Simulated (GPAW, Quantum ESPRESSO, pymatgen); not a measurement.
**How much do settings and programs move the PBE cell of Cs2SnI6?**

A determination of Cs2SnI6 (doi:10.1021/ic401215x, 2013; from the Crystallography Open Database) has the symmetry Fm-3m by its coordinates and, in the standard setting, a = 11.6276 Å, at 293 K. No second independent entry passed a screen for date, conditions and known doubts. An edge of 11.6416 Å at 300 K is reported in pmc:9919842. The calculations give a static lattice, without the thermal and zero-point expansion that the measured cell holds, so a cell somewhat smaller than measured can be the better one. The base settings aren't converged: a higher cutoff moves the PBE volume by -1.5 %. Before PBE is judged against this, how far do numerical settings and the program move its result?

Program: Quantum ESPRESSO 7.5. Level of theory: plane-wave DFT, scalar-relativistic, without spin-orbit coupling; levels PBE, program as each step says. Results are calculated unless marked as measured.

### 1. Starting point

The structure is cubic, space group Fm-3m (No. 225). Conventional cell: a = 11.628 Å, b = 11.628 Å, c = 11.628 Å, α = 90.00°, β = 90.00°, γ = 90.00°. Cs has 12 I at 4.11 Å nearest. Nearest to Sn lie 6 I at 2.85 Å. Nearest to I lie 1 Sn at 2.85 Å and 4 Cs at 4.11 Å. Farther neighbours and most contacts between anions are not listed.

### 2. PBE, the base run (Quantum ESPRESSO, GBRV 1.5 ultrasoft)

The work starts with PBE at the base settings of this series. The cutoff is 544 eV.

pw.in reads:

```
&control
  calculation = 'vc-relax'
  pseudo_dir = './'
  outdir = './tmp'
  disk_io = 'none'
  tstress = .true.
  tprnfor = .true.
  forc_conv_thr = 3.89e-04
  etot_conv_thr = 1.0e-4
  nstep = 60
/
&system
  ibrav = 0
  nat = 9
  ntyp = 3
  ecutwfc = 40
  ecutrho = 240
  occupations = 'smearing'
  smearing = 'fd'
  degauss = 0.00367
/
&electrons
  conv_thr = 4.5e-08
  mixing_beta = 0.4
  electron_maxstep = 120
/
&ions
/
&cell
  press_conv_thr = 0.15
/
ATOMIC_SPECIES
  Cs 132.905 cs_pbe_v1.uspp.F.UPF
  Sn 118.710 sn_pbe_v1.4.uspp.F.UPF
  I 126.904 i_pbe_v1.uspp.F.UPF
CELL_PARAMETERS angstrom
  0.00000000 5.81380000 5.81380000
  5.81380000 0.00000000 5.81380000
  5.81380000 5.81380000 0.00000000
ATOMIC_POSITIONS crystal
  Cs 0.25000000 0.25000000 0.25000000
  Cs 0.75000000 0.75000000 0.75000000
  Sn 0.00000000 0.00000000 0.00000000
  I 0.75464000 0.24536000 0.24536000
  I 0.24536000 0.75464000 0.24536000
  I 0.24536000 0.75464000 0.75464000
  I 0.75464000 0.24536000 0.75464000
  I 0.24536000 0.24536000 0.75464000
  I 0.75464000 0.75464000 0.24536000
K_POINTS automatic
  4 4 4 0 0 0
```

Run with:

```sh
$ OMP_NUM_THREADS=1 mpirun -n 4 pw.x -nk 4 -in pw.in > pw.x.log
```

What it wrote:

```text
Program PWSCF v.7.5 starts

     This program is part of the open-source Quantum ESPRESSO suite
     for quantum simulation of materials; please cite
         "P. Giannozzi et al., J. Phys.:Condens. Matter 21 395502 (2009);
         "P. Giannozzi et al., J. Phys.:Condens. Matter 29 465901 (2017);
         "P. Giannozzi et al., J. Chem. Phys. 152 154105 (2020);
          URL
     in publications or presentations arising from this work. More details at

     Parallel version (MPI & OpenMP), running on       4 processor cores
     Number of MPI processes:                 4
     Threads/MPI process:                     1

     MPI processes distributed on     1 nodes
     44394 MiB available memory on the printing compute node when the environment starts

     Current dimensions of program PWSCF are:
     Max number of different atomic species (ntypx) = 10
     Max number of k-points (npk) =  40000
     Max angular momentum in pseudopotentials (lmaxx) =  4
     Message from routine setup:
     using ibrav=0 with symmetry is DISCOURAGED, use correct ibrav instead

     K-points division:     npool     =       4
     Subspace diagonalization in iterative solution of the eigenvalue problem:
     a serial algorithm will be used

     G-vector sticks info
     --------------------
     sticks:   dense  smooth     PW     G-vecs:    dense   smooth      PW
     Sum        4009    2677    745               166311    90777   13323

     Using Slab Decomposition

     bravais-lattice index     =            0
     lattice parameter (alat)  =      15.5372  a.u.
     unit-cell volume          =    2652.2036 (a.u.)^3
     number of atoms/cell      =            9
     number of atomic types    =            3
     number of electrons       =        74.00
     number of Kohn-Sham states=           44
     kinetic-energy cutoff     =      40.0000  Ry
     charge density cutoff     =     240.0000  Ry
     scf convergence threshold =      4.5E-08
     mixing beta               =       0.4000
     number of iterations used =            8  plain     mixing
     energy convergence thresh.=      1.0E-04
     force convergence thresh. =      3.9E-04
     press convergence thresh. =      1.5E-01
     Exchange-correlation= SLA  PW   PBE  PBE
                           (   1   4   3   4   0   0   0)
     nstep                     =           60

     celldm(1)=  15.537243  celldm(2)=   0.000000  celldm(3)=   0.000000
     celldm(4)=   0.000000  celldm(5)=   0.000000  celldm(6)=   0.000000

     crystal axes: (cart. coord. in units of alat)
               a(1) = (   0.000000   0.707107   0.707107 )
               a(2) = (   0.707107   0.000000   0.707107 )
               a(3) = (   0.707107   0.707107   0.000000 )

     reciprocal axes: (cart. coord. in units 2 pi/alat)
               b(1) = ( -0.707107  0.707107  0.707107 )
               b(2) = (  0.707107 -0.707107  0.707107 )
               b(3) = (  0.707107  0.707107 -0.707107 )

     PseudoPot. # 1 for Cs read from file:
     ./cs_pbe_v1.uspp.F.UPF
     Pseudo is Ultrasoft + core correction, Zval =  9.0
     Generated by new atomic code, or converted to UPF format
     Using radial grid of  905 points,  6 beta functions with:
                l(1) =   0
                l(2) =   0
                l(3) =   1
                l(4) =   1
                l(5) =   2
                l(6) =   2
     Q(r) pseudized with  6 coefficients,  rinner =    1.500   1.500   1.500
                                                       1.500   1.500

     PseudoPot. # 2 for Sn read from file:
     ./sn_pbe_v1.4.uspp.F.UPF
     Pseudo is Ultrasoft + core correction, Zval = 14.0
     Generated by new atomic code, or converted to UPF format
     Using radial grid of  891 points,  6 beta functions with:
                l(1) =   0
                l(2) =   0
                l(3) =   1
                l(4) =   1
[...]
Q(r) pseudized with  8 coefficients,  rinner =    1.350   1.350   1.350
                                                       1.350   1.350

     PseudoPot. # 3 for I  read from file:
     ./i_pbe_v1.uspp.F.UPF
     Pseudo is Ultrasoft + core correction, Zval =  7.0
     Generated by new atomic code, or converted to UPF format
     Using radial grid of  893 points,  6 beta functions with:
[...]
Q(r) pseudized with  8 coefficients,  rinner =    1.500   1.500   1.500
                                                       1.500   1.500

     atomic species   valence    mass     pseudopotential
     Cs                9.00   132.90500     Cs( 1.00)
     Sn               14.00   118.71000     Sn( 1.00)
     I                 7.00   126.90400     I ( 1.00)

     48 Sym. Ops., with inversion, found

   Cartesian axes

     site n.     atom                  positions (alat units)
         1        Cs     tau(   1) = (   0.3535534   0.3535534   0.3535534  )
         2        Cs     tau(   2) = (   1.0606602   1.0606602   1.0606602  )
         3        Sn     tau(   3) = (   0.0000000   0.0000000   0.0000000  )
         4        I      tau(   4) = (   0.3469914   0.7071068   0.7071068  )
         5        I      tau(   5) = (   0.7071068   0.3469914   0.7071068  )
[...]
Using radial grid of  905 points,  6 beta functions with:
[...]
Q(r) pseudized with  6 coefficients,  rinner =    1.500   1.500   1.500
                                                       1.500   1.500

     PseudoPot. # 2 for Sn read from file:
     ./sn_pbe_v1.4.uspp.F.UPF
     Pseudo is Ultrasoft + core correction, Zval = 14.0
     Generated by new atomic code, or converted to UPF format
     Using radial grid of  891 points,  6 beta functions with:
[...]
Q(r) pseudized with  8 coefficients,  rinner =    1.350   1.350   1.350
                                                       1.350   1.350

     PseudoPot. # 3 for I  read from file:
     ./i_pbe_v1.uspp.F.UPF
     Pseudo is Ultrasoft + core correction, Zval =  7.0
     Generated by new atomic code, or converted to UPF format
     Using radial grid of  893 points,  6 beta functions with:
[...]
l(2) =   0
                l(3) =   1
                l(4) =   1
                l(5) =   2
                l(6) =   2
     Q(r) pseudized with  8 coefficients,  rinner =    1.500   1.500   1.500
                                                       1.500   1.500

     atomic species   valence    mass     pseudopotential
     Cs                9.00   132.90500     Cs( 1.00)
     Sn               14.00   118.71000     Sn( 1.00)
     I                 7.00   126.90400     I ( 1.00)

     48 Sym. Ops., with inversion, found

   Cartesian axes

     site n.     atom                  positions (alat units)
         1        Cs     tau(   1) = (   0.3654073   0.3654073   0.3654073  )
         2        Cs     tau(   2) = (   1.0962218   1.0962218   1.0962218  )
         3        Sn     tau(   3) = (  -0.0000000   0.0000000   0.0000000  )
         4        I      tau(   4) = (   0.3541573   0.7308145   0.7308145  )
         5        I      tau(   5) = (   0.7308145   0.3541573   0.7308145  )
         6        I      tau(   6) = (   1.1074717   0.7308145   0.7308145  )
         7        I      tau(   7) = (   0.7308145   1.1074717   0.7308145  )
         8        I      tau(   8) = (   0.7308145   0.7308145   0.3541573  )
         9        I      tau(   9) = (   0.7308145   0.7308145   1.1074717  )

     number of k points=     8  Fermi-Dirac smearing, width (Ry)=  0.0037
     [... k-point list left out ...]

     Dense  grid:   184007 G-vectors     FFT dimensions: (  80,  80,  80)

     Smooth grid:    99965 G-vectors     FFT dimensions: (  72,  72,  72)

     Estimated max dynamical RAM per process >     332.86 MB

     Estimated total dynamical RAM >       1.17 GB

     Check: negative core charge=   -0.000001

     Initial potential from superposition of free atoms

     starting charge      72.9205, renormalised to      74.0000
     Starting wfcs are   59 randomized atomic wfcs

[...]
per-process dynamical memory:   174.2 Mb

     Self-consistent Calculation

[...]
total energy              =    -679.88785557 Ry
[...]
iteration #  6     ecut=    40.00 Ry     beta= 0.40
     Davidson diagonalization with overlap
     ethr =  9.82E-08,  avg # of iterations =  2.8

     total cpu time spent up to now is      414.5 secs

     total energy              =    -679.88787694 Ry
     estimated scf accuracy    <       0.00000596 Ry

     iteration #  7     ecut=    40.00 Ry     beta= 0.40
     Davidson diagonalization with overlap
     ethr =  8.06E-09,  avg # of iterations =  4.2

     total cpu time spent up to now is      419.5 secs

     total energy              =    -679.88787989 Ry
     estimated scf accuracy    <       0.00000059 Ry

     iteration #  8     ecut=    40.00 Ry     beta= 0.40
     Davidson diagonalization with overlap
     ethr =  7.91E-10,  avg # of iterations =  5.6

     total cpu time spent up to now is      425.7 secs

     total energy              =    -679.88788046 Ry
     estimated scf accuracy    <       0.00000011 Ry

     iteration #  9     ecut=    40.00 Ry     beta= 0.40
     Davidson diagonalization with overlap
     ethr =  1.48E-10,  avg # of iterations =  4.1

     total cpu time spent up to now is      430.9 secs

     total energy              =    -679.88788050 Ry
     estimated scf accuracy    <          4.9E-09 Ry

     iteration # 10     ecut=    40.00 Ry     beta= 0.40
     Davidson diagonalization with overlap
     ethr =  6.57E-12,  avg # of iterations =  5.1

     total cpu time spent up to now is      436.0 secs

     End of self-consistent calculation
     [... eigenvalues left out ...]
     the Fermi energy is     2.6724 ev

!    total energy              =    -679.88788051 Ry
     estimated scf accuracy    <          3.3E-10 Ry
     smearing contrib. (-TS)   =      -0.00026678 Ry
     internal energy E=F+TS    =    -679.88761372 Ry

     The total energy is F=E-TS. E is the sum of the following terms:
     one-electron contribution =    -151.83812632 Ry
     hartree contribution      =     105.68437419 Ry
     xc contribution           =    -393.93674825 Ry
     ewald contribution        =    -239.79711335 Ry

     convergence has been achieved in  10 iterations

     Forces acting on atoms (cartesian axes, Ry/au):

[...]
atom    5 type  3   force =    -0.00000000    0.00004669    0.00000000
     atom    6 type  3   force =    -0.00004669   -0.00000000    0.00000000
     atom    7 type  3   force =     0.00000000   -0.00004669   -0.00000000
     atom    8 type  3   force =    -0.00000000    0.00000000    0.00004669
     atom    9 type  3   force =     0.00000000   -0.00000000   -0.00004669

     Total force =     0.000114     Total SCF correction =     0.000004

     Computing stress (Cartesian axis) and pressure

          total   stress  (Ry/bohr**3)                   (kbar)     P=        0.14
   0.00000094   0.00000000   0.00000000            0.14        0.00        0.00
   0.00000000   0.00000094   0.00000000            0.00        0.14        0.00
   0.00000000   0.00000000   0.00000094            0.00        0.00        0.14

     Message from routine punch:
     Nothing written, as per user request (disk_io='none')

     [... timings left out ...]
=------------------------------------------------------------------------------=
   JOB DONE.
=------------------------------------------------------------------------------=
```

The job ended after 7.4 min (4 MPI ranks of Arm Neoverse V1, shared host; peak memory 1.4 GiB).

Step by step:

```
step  energy less that of the first step (eV)  largest force (eV/Å)  volume (Å³)
   1                                   0.0000                0.3007       393.02
   2                                  -0.0376                0.2102       396.17
   3                                  -0.0685                0.1234       399.66
   4                                  -0.0989                0.0118       404.94
   5                                  -0.1176                0.1194       412.77
   6                                  -0.1207                0.1359       414.94
   7                                  -0.1250                0.1410       417.32
   8                                  -0.1320                0.1363       420.92
   9                                  -0.1417                0.1118       426.35
  10                                  -0.1508                0.0450       434.59
  11                                  -0.1517                0.0156       435.37
  12                                  -0.1519                0.0015       434.66
  13                                  -0.1519                0.0010       433.89
  14                                  -0.1557                0.0012       433.89
```

| conventional cell, symmetrised | before | after | change |
| --- | --- | --- | --- |
| a (Å) | 11.628 | 12.017 | +3.4 % |
| b (Å) | 11.628 | 12.017 | +3.4 % |
| c (Å) | 11.628 | 12.017 | +3.4 % |
| volume (Å³/atom) | 43.67 | 48.21 | +10.4 % |

The atoms that moved most (Å, as changes of fractional coordinates times the final cell):

```csv
atom,dx,dy,dz,length
I4,-0.037,0.000,0.000,0.037
I5,0.000,-0.037,0.000,0.037
I8,0.000,0.000,-0.037,0.037
I6,0.037,0.000,0.000,0.037
I7,0.000,0.037,0.000,0.037
I9,0.000,0.000,0.037,0.037
```

Final coordinates:

```xyz
9
Lattice="0.0000 6.0087 6.0087 6.0087 0.0000 6.0087 6.0087 6.0087 0.0000" Properties=species:S:1:pos:R:3 pbc="T T T"
Cs    3.0044    3.0044    3.0044
Cs    9.0131    9.0131    9.0131
Sn    0.0000    0.0000    0.0000
I     2.9119    6.0087    6.0087
I     6.0087    2.9119    6.0087
I     9.1056    6.0087    6.0087
I     6.0087    9.1056    6.0087
I     6.0087    6.0087    2.9119
I     6.0087    6.0087    9.1056
```

Quantum ESPRESSO ends a cell relaxation with one calculation on a basis chosen anew, whose energy isn't comparable with those of the walk. The program keeps the symmetry of the start, so no distortion to lower symmetry was tested.

Conventional cell: a = 12.0175 Å (+3.35 %); volume 48.210 Å³ an atom.

PBE: volume error +10.4 %.

### 3. PBE, k-mesh 2×2×2

This run takes the base input with another k-mesh, to see whether the cell has converged in Brillouin-zone sampling.

pw.in: that of step 2 with these lines changed.

```diff
@@ -50,2 +50,2 @@
 K_POINTS automatic
-  4 4 4 0 0 0
+  2 2 2 0 0 0
```

What it wrote:

```text
[banner, memory and clock lines left out]
Program PWSCF v.7.5 starts

          URL

     Message from routine setup:
     using ibrav=0 with symmetry is DISCOURAGED, use correct ibrav instead

     Message from routine divide_et_impera:
     suboptimal parallelization: some nodes have no k-points

     G-vector sticks info

     bravais-lattice index     =            0
     lattice parameter (alat)  =      15.5372  a.u.
[...]
SCF correction compared to forces is large: reduce conv_thr to get better values

     Computing stress (Cartesian axis) and pressure

          total   stress  (Ry/bohr**3)                   (kbar)     P=        0.29
[...]
-0.00000000   0.00000197   0.00000000           -0.00        0.29        0.00
   0.00000000   0.00000000   0.00000197            0.00        0.00        0.29

     Message from routine punch:
     Nothing written, as per user request (disk_io='none')

     [... timings left out ...]
[key lines of the parts left out:]
!    total energy              =    -679.88012121 Ry
the Fermi energy is     2.4723 ev
convergence has been achieved in  11 iterations
```

Wall time 5.8 min (4 MPI ranks); peak memory 1.3 GiB; 23 min of CPU time.

Conventional cell: a = 12.1256 Å (+4.28 %); volume 49.522 Å³ an atom.

PBE, k-mesh 2×2×2: volume error +13.4 %, against +10.4 % for PBE; the edges move by 0.90 % at most.

### 4. PBE, cutoff 735 eV

This run takes the base input with another plane-wave cutoff, for wavefunctions and density alike. Stress converges more slowly with the basis than energy does, so cells feel a low cutoff first.

pw.in: that of step 3 with these lines changed.

```diff
@@ -15,4 +15,4 @@
   ntyp = 3
-  ecutwfc = 40
-  ecutrho = 240
+  ecutwfc = 54
+  ecutrho = 324
   occupations = 'smearing'
@@ -50,2 +50,2 @@
 K_POINTS automatic
-  2 2 2 0 0 0
+  4 4 4 0 0 0
```

What it wrote:

```text
[banner, memory and clock lines left out]
Program PWSCF v.7.5 starts

          URL

     Message from routine setup:
     using ibrav=0 with symmetry is DISCOURAGED, use correct ibrav instead

     G-vector sticks info

     bravais-lattice index     =            0
     lattice parameter (alat)  =      15.5372  a.u.
     unit-cell volume          =    2652.2036 (a.u.)^3
     number of atoms/cell      =            9
[...]
SCF correction compared to forces is large: reduce conv_thr to get better values

     Computing stress (Cartesian axis) and pressure

          total   stress  (Ry/bohr**3)                   (kbar)     P=        0.43
[...]
-0.00000000   0.00000289  -0.00000000           -0.00        0.43       -0.00
   0.00000000  -0.00000000   0.00000289            0.00       -0.00        0.43

     Message from routine punch:
     Nothing written, as per user request (disk_io='none')

     [... timings left out ...]
[key lines of the parts left out:]
!    total energy              =    -679.89696078 Ry
the Fermi energy is     2.7908 ev
convergence has been achieved in  11 iterations
```

The job ended after 13 min (4 MPI ranks; peak memory 1.8 GiB).

Conventional cell: a = 11.9556 Å (+2.82 %); volume 47.470 Å³ an atom.

PBE, cutoff 735 eV: volume error +8.7 %, against +10.4 % for PBE; the edges move by 0.51 % at most.

(Continued in part 2 of 2.)

[Logs are printed without paths, hosts, clocks, repeated set-up lines and the standing remarks that a program may print on its own settings, such as how far it seeks lower states.]

[Hosts, paths, dates, database ids (printed as entryN), source tags and the programs' standing remarks are cut or masked in the printed files.]

[Quantum ESPRESSO's closing line is left out.]
